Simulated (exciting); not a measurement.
Consider BiF3, space group Fm-3m.

```xyz
4
Lattice="0.0000 2.8916 2.8916 2.8916 0.0000 2.8916 2.8916 2.8916 0.0000" Properties=species:S:1:pos:R:3 pbc="T T T"
Bi    0.0000    0.0000    0.0000
F     4.3374    4.3374    4.3374
F     1.4458    1.4458    1.4458
F     2.8916    2.8916    2.8916
```

Absorber: atom 4, with 8 F at 2.50 Å and 6 Bi at 2.89 Å (cube and octahedron, as in bcc, site symmetry m-3m). Method: exciting, all-electron LAPW+lo, LDA, exchange and screened direct term (singlet BSE), 5×5×5 shifted k points, 19 conduction bands, |G+q| up to 3 bohr⁻¹, full RPA screening with nempty = 41, Lorentzian half width 0.45 eV.

What does the F K spectrum look like, and is there a bound core exciton?

Bound core exciton? Undecided on this mesh: the first bright state (over 5 % of the brightest) lies at -0.46 eV from the Kohn–Sham onset. Maxima (height): -0.2 eV (1.00), 9.4 eV (0.83), 12.1 eV (0.55) and 14.5 eV (0.43).

Energy from the Kohn–Sham onset, core level to the lowest empty state found on the meshes used; Im ε in relative units:

```tsv
E (eV)	Im ε
-4.0	0.02
-3.5	0.03
-3.0	0.04
-2.5	0.05
-2.0	0.08
-1.5	0.15
-1.0	0.33
-0.5	0.83
0.0	0.93
0.5	0.65
1.0	0.48
1.5	0.26
2.0	0.14
2.5	0.08
3.0	0.05
3.5	0.04
4.0	0.04
4.5	0.03
5.0	0.03
5.5	0.03
6.0	0.04
6.5	0.04
7.0	0.06
7.5	0.08
8.0	0.13
8.5	0.27
9.0	0.64
9.5	0.81
10.0	0.68
10.5	0.65
11.0	0.60
11.5	0.49
12.0	0.55
12.5	0.44
13.0	0.35
13.5	0.35
14.0	0.39
14.5	0.43
15.0	0.40
15.5	0.36
16.0	0.25
16.5	0.18
17.0	0.14
17.5	0.12
```

Binding energies aren't converged on 125 k points. The kernel cutoff is low for a compact core orbital, so the effect of exchange is a lower bound. The zero comes from the shifted mesh, which comes near the band minimum without meeting it. The structure is a published determination, not relaxed.

Measured cost of this study's runs, whether or not they are used above (exciting, LDA, LAPW, BiF3, 4 atoms), all on 2 MPI ranks of Arm Neoverse V1, shared host:

| run | k-mesh | empty bands | runs | wall time |
| --- | --- | --- | --- | --- |
| SCF | 4×4×4 | – | 2 | 26 to 28 s each |
| core-level BSE | 5×5×5 | 19 | 1 | 34 min |

Each time is that of one step. Some steps read the files of earlier runs, which need not all be listed here.

[Banner, clock and machine lines of the logs are left out without a mark of their own.]

[Logs are printed without paths, hosts, clocks, repeated set-up lines and the standing remarks that a program may print on its own settings, such as how far it seeks lower states.]

[Hosts, paths, dates, database ids (printed as entryN), source tags and the programs' standing remarks are cut or masked in the printed files.]
